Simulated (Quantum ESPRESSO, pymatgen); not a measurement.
# Ba2CaMoO6: is the PBEsol cell converged?, part 2 of 2

A determination of Ba2CaMoO6 (doi:10.1016/j.jssc.2011.11.007, 2012; from the Crystallography Open Database) has the symmetry Fm-3m by its coordinates and, in the standard setting, a = 8.3801 Å; the temperature isn't stated. No second independent entry passed a screen for date, conditions and known doubts. An edge of 8.37823 Å at 300 K is reported in arxiv:2011.00103. The calculations give a static lattice, without the thermal and zero-point expansion that the measured cell holds, so a cell somewhat smaller than measured can be the better one. Before PBEsol is judged against this, how far do numerical settings move its result?

Plane-wave DFT relaxations.

So far. Step 4 (PBEsol, cutoff 735 eV): PBEsol, cutoff 735 eV: volume error -1.2 %, against -1.1 % for PBEsol; the edges move by 0.03 % at most. Step 5 (PBEsol, k-mesh 4×4×4): PBEsol, k-mesh 4×4×4: volume error -1.1 %, against -1.1 % for PBEsol; the edges move by 0.00 % at most.

### 6. PBEsol, k-mesh 8×8×8

Level of this step: DFT, PBEsol, plane waves, GBRV 1.5 ultrasoft potentials, scalar-relativistic, no spin, cell and ions relaxed at zero pressure, no thermal or zero-point expansion (Quantum ESPRESSO).

This run takes the base input with another k-mesh, to see whether the cell has converged in Brillouin-zone sampling.

pw.in reads:

```
&control
  calculation = 'vc-relax'
  pseudo_dir = './'
  outdir = './tmp'
  disk_io = 'none'
  tstress = .true.
  tprnfor = .true.
  forc_conv_thr = 3.89e-04
  etot_conv_thr = 1.0e-4
  nstep = 60
/
&system
  ibrav = 0
  nat = 10
  ntyp = 4
  ecutwfc = 40
  ecutrho = 240
  occupations = 'smearing'
  smearing = 'fd'
  degauss = 0.00367
/
&electrons
  conv_thr = 5.0e-08
  mixing_beta = 0.4
  electron_maxstep = 120
/
&ions
/
&cell
  press_conv_thr = 0.15
/
ATOMIC_SPECIES
  Ba 137.327 ba_pbesol_v1.uspp.F.UPF
  Ca 40.078 ca_pbesol_v1.uspp.F.UPF
  Mo 95.950 mo_pbesol_v1.uspp.F.UPF
  O 15.999 o_pbesol_v1.2.uspp.F.UPF
CELL_PARAMETERS angstrom
  0.00000000 4.19005650 4.19005650
  4.19005650 0.00000000 4.19005650
  4.19005650 4.19005650 0.00000000
ATOMIC_POSITIONS crystal
  Ba 0.25000000 0.25000000 0.25000000
  Ba 0.75000000 0.75000000 0.75000000
  Ca 0.00000000 0.00000000 0.00000000
  Mo 0.50000000 0.50000000 0.50000000
  O 0.72814000 0.27186000 0.27186000
  O 0.27186000 0.72814000 0.27186000
  O 0.27186000 0.72814000 0.72814000
  O 0.72814000 0.27186000 0.72814000
  O 0.27186000 0.27186000 0.72814000
  O 0.72814000 0.72814000 0.27186000
K_POINTS automatic
  8 8 8 0 0 0
```

Run with:

```
$ OMP_NUM_THREADS=1 mpirun -n 4 pw.x -nk 4 -in pw.in > pw.x.log
```

Output:

```text
[banner, memory and clock lines left out]
Program PWSCF v.7.5 starts

          URL

     Message from routine setup:
     using ibrav=0 with symmetry is DISCOURAGED, use correct ibrav instead

     G-vector sticks info

     bravais-lattice index     =            0
     lattice parameter (alat)  =      11.1978  a.u.
     unit-cell volume          =     992.8559 (a.u.)^3
     number of atoms/cell      =           10
[...]
Computing stress (Cartesian axis) and pressure

     negative rho (up, down):  1.781E-01 0.000E+00
          total   stress  (Ry/bohr**3)                   (kbar)     P=       -0.18
[...]
-0.00000000  -0.00000119  -0.00000000           -0.00       -0.18       -0.00
   0.00000000  -0.00000000  -0.00000119            0.00       -0.00       -0.18

     Message from routine punch:
     Nothing written, as per user request (disk_io='none')

     [... timings left out ...]
[key lines of the parts left out:]
!    total energy              =    -549.05367676 Ry
the Fermi energy is    10.3625 ev
convergence has been achieved in  12 iterations
```

Run time: 6.4 min. Hardware: 4 MPI ranks of Arm Neoverse N1, shared host; peak memory 0.96 GiB.

Conventional cell: a = 8.3481 Å (-0.38 %); volume 14.545 Å³ an atom.

PBEsol, k-mesh 8×8×8: volume error -1.1 %, against -1.1 % for PBEsol; the edges move by 0.00 % at most.

### 7. PBEsol (QE, PseudoDojo)

Quantum ESPRESSO runs PBEsol again with another set of potentials, PseudoDojo 0.4.1 norm-conserving, and a cutoff of 1143 eV that wasn't tested.

Edit pw.in of step 6 so:

```diff
@@ -15,4 +15,4 @@
   ntyp = 4
-  ecutwfc = 40
-  ecutrho = 240
+  ecutwfc = 84
+  ecutrho = 336
   occupations = 'smearing'
@@ -32,6 +32,6 @@
 ATOMIC_SPECIES
-  Ba 137.327 ba_pbesol_v1.uspp.F.UPF
-  Ca 40.078 ca_pbesol_v1.uspp.F.UPF
-  Mo 95.950 mo_pbesol_v1.uspp.F.UPF
-  O 15.999 o_pbesol_v1.2.uspp.F.UPF
+  Ba 137.327 Ba.upf
+  Ca 40.078 Ca.upf
+  Mo 95.950 Mo.upf
+  O 15.999 O.upf
 CELL_PARAMETERS angstrom
@@ -52,2 +52,2 @@
 K_POINTS automatic
-  8 8 8 0 0 0
+  6 6 6 0 0 0
```

Output:

```text
[banner, memory and clock lines left out]
Program PWSCF v.7.5 starts

          URL

     Message from routine setup:
     using ibrav=0 with symmetry is DISCOURAGED, use correct ibrav instead

     G-vector sticks info

     bravais-lattice index     =            0
     lattice parameter (alat)  =      11.1978  a.u.
     unit-cell volume          =     992.8559 (a.u.)^3
     number of atoms/cell      =           10
[...]
SCF correction compared to forces is large: reduce conv_thr to get better values

     Computing stress (Cartesian axis) and pressure

          total   stress  (Ry/bohr**3)                   (kbar)     P=       -0.06
[...]
-0.00000000  -0.00000040  -0.00000000           -0.00       -0.06       -0.00
  -0.00000000  -0.00000000  -0.00000040           -0.00       -0.00       -0.06

     Message from routine punch:
     Nothing written, as per user request (disk_io='none')

     [... timings left out ...]
[key lines of the parts left out:]
!    total energy              =    -529.08762491 Ry
the Fermi energy is    10.3843 ev
convergence has been achieved in  14 iterations
```

The job ended after 9.2 min (4 MPI ranks; peak memory 0.88 GiB; 37 min of CPU time).

Conventional cell: a = 8.3404 Å (-0.47 %); volume 14.504 Å³ an atom.

PBEsol (QE, PseudoDojo): volume error -1.4 %, against -1.1 % for PBEsol; the edges move by 0.09 % at most.

### 8. PBEsol, one more line

The next run changes the settings shown in the input.

Edit pw.in of step 7 so:

```diff
@@ -9,3 +9,3 @@
   etot_conv_thr = 1.0e-4
-  nstep = 60
+  nstep = 30
 /
@@ -15,4 +15,4 @@
   ntyp = 4
-  ecutwfc = 84
-  ecutrho = 336
+  ecutwfc = 40
+  ecutrho = 240
   occupations = 'smearing'
@@ -20,2 +20,3 @@
   degauss = 0.00367
+  encut = 520
 /
@@ -32,6 +33,6 @@
 ATOMIC_SPECIES
-  Ba 137.327 Ba.upf
-  Ca 40.078 Ca.upf
-  Mo 95.950 Mo.upf
-  O 15.999 O.upf
+  Ba 137.327 ba_pbesol_v1.uspp.F.UPF
+  Ca 40.078 ca_pbesol_v1.uspp.F.UPF
+  Mo 95.950 mo_pbesol_v1.uspp.F.UPF
+  O 15.999 o_pbesol_v1.2.uspp.F.UPF
 CELL_PARAMETERS angstrom
```

Output:

```text
[banner, memory and clock lines left out]
Program PWSCF v.7.5 starts

          URL

 %%%%%%%%%%%%%%%%%%%%%%%%%%%%%%%%%%%%%%%%%%%%%%%%%%%%%%%%%%%%%%%%%%%%%%%%%%%%%%
     Error in routine  read_namelists (1):
      bad line in namelist &system: "  encut = 520" (error could be in the previous line)
 %%%%%%%%%%%%%%%%%%%%%%%%%%%%%%%%%%%%%%%%%%%%%%%%%%%%%%%%%%%%%%%%%%%%%%%%%%%%%%

     stopping ...
MPI_ABORT was invoked on rank 3 in communicator MPI_COMM_WORLD
  Errorcode: 1

NOTE: invoking MPI_ABORT causes Open MPI to kill all MPI processes.
You may or may not see output from other processes, depending on
exactly when Open MPI kills them.

"abort". This may have caused other processes in the application to be
terminated by signals sent by prterun (as reported here).
```

It took 0.51 s on 4 MPI ranks; peak memory 0.07 GiB.

The run ended with an error.

The program's message: “Error in routine  read_namelists (1): bad line in namelist &system: "  encut = 520" (error could be in the previous line)”

The fault put into the input: keyword of another program.

The parser knows no such key and stops before any work. The cure is to delete the line or use this program's own name for the setting.

### 9. Side by side

```csv
run,Δa (%),ΔV (%),largest atom shift from the start (Å),wall time
PBEsol,-0.38,-1.1,0.013,3.7 min
"PBEsol, k-mesh 3×3×3",-0.37,-1.1,0.012,99 s
"PBEsol, cutoff 735 eV",-0.41,-1.2,0.013,6.4 min
"PBEsol, k-mesh 4×4×4",-0.38,-1.1,0.013,2.3 min
"PBEsol, k-mesh 8×8×8",-0.38,-1.1,0.013,6.4 min
"PBEsol (QE, PseudoDojo)",-0.47,-1.4,0.013,9.2 min
```

Shifts are changes of fractional coordinates times the final cell. Quantum ESPRESSO times are on 4 MPI ranks of Arm Neoverse N1, shared host.

### 10. Summary of results

```
measured volume                  : 14.713 Å³ an atom
PBEsol, base settings            : 14.545 Å³ an atom (-1.1 %)
range over the runs of the table : -1.4 to -1.1 %
```

In words: Among the runs of the table, settings and potentials move the PBEsol volume by 0.3 points at most (PBEsol (QE, PseudoDojo)) and single edges by 0.09 %, against a volume error of -1.1 % in the base run. A denser mesh and a higher cutoff move no edge by more than 0.04 %. With other potentials the volume differs by -0.3 points (PBEsol (QE, PseudoDojo)); their own cutoffs and meshes weren't tested, so this compares set-ups and not programs. Thermal and zero-point motion add to the measured volume, from a few tenths of a percent in stiff or open networks to a few percent in soft salts, soft metals and crystals of the lightest elements. A static lattice lacks it, so the fair target lies below the measured volume, by an amount that wasn't calculated. The series held 8 more runs that this account leaves out, of which 1 used unsound settings on purpose. Their results may lie outside the ranges given here.

[Logs are printed without paths, hosts, clocks, repeated set-up lines and the standing remarks that a program may print on its own settings, such as how far it seeks lower states.]

[Hosts, paths, dates, database ids (printed as entryN), source tags and the programs' standing remarks are cut or masked in the printed files.]

[Quantum ESPRESSO's closing line is left out.]
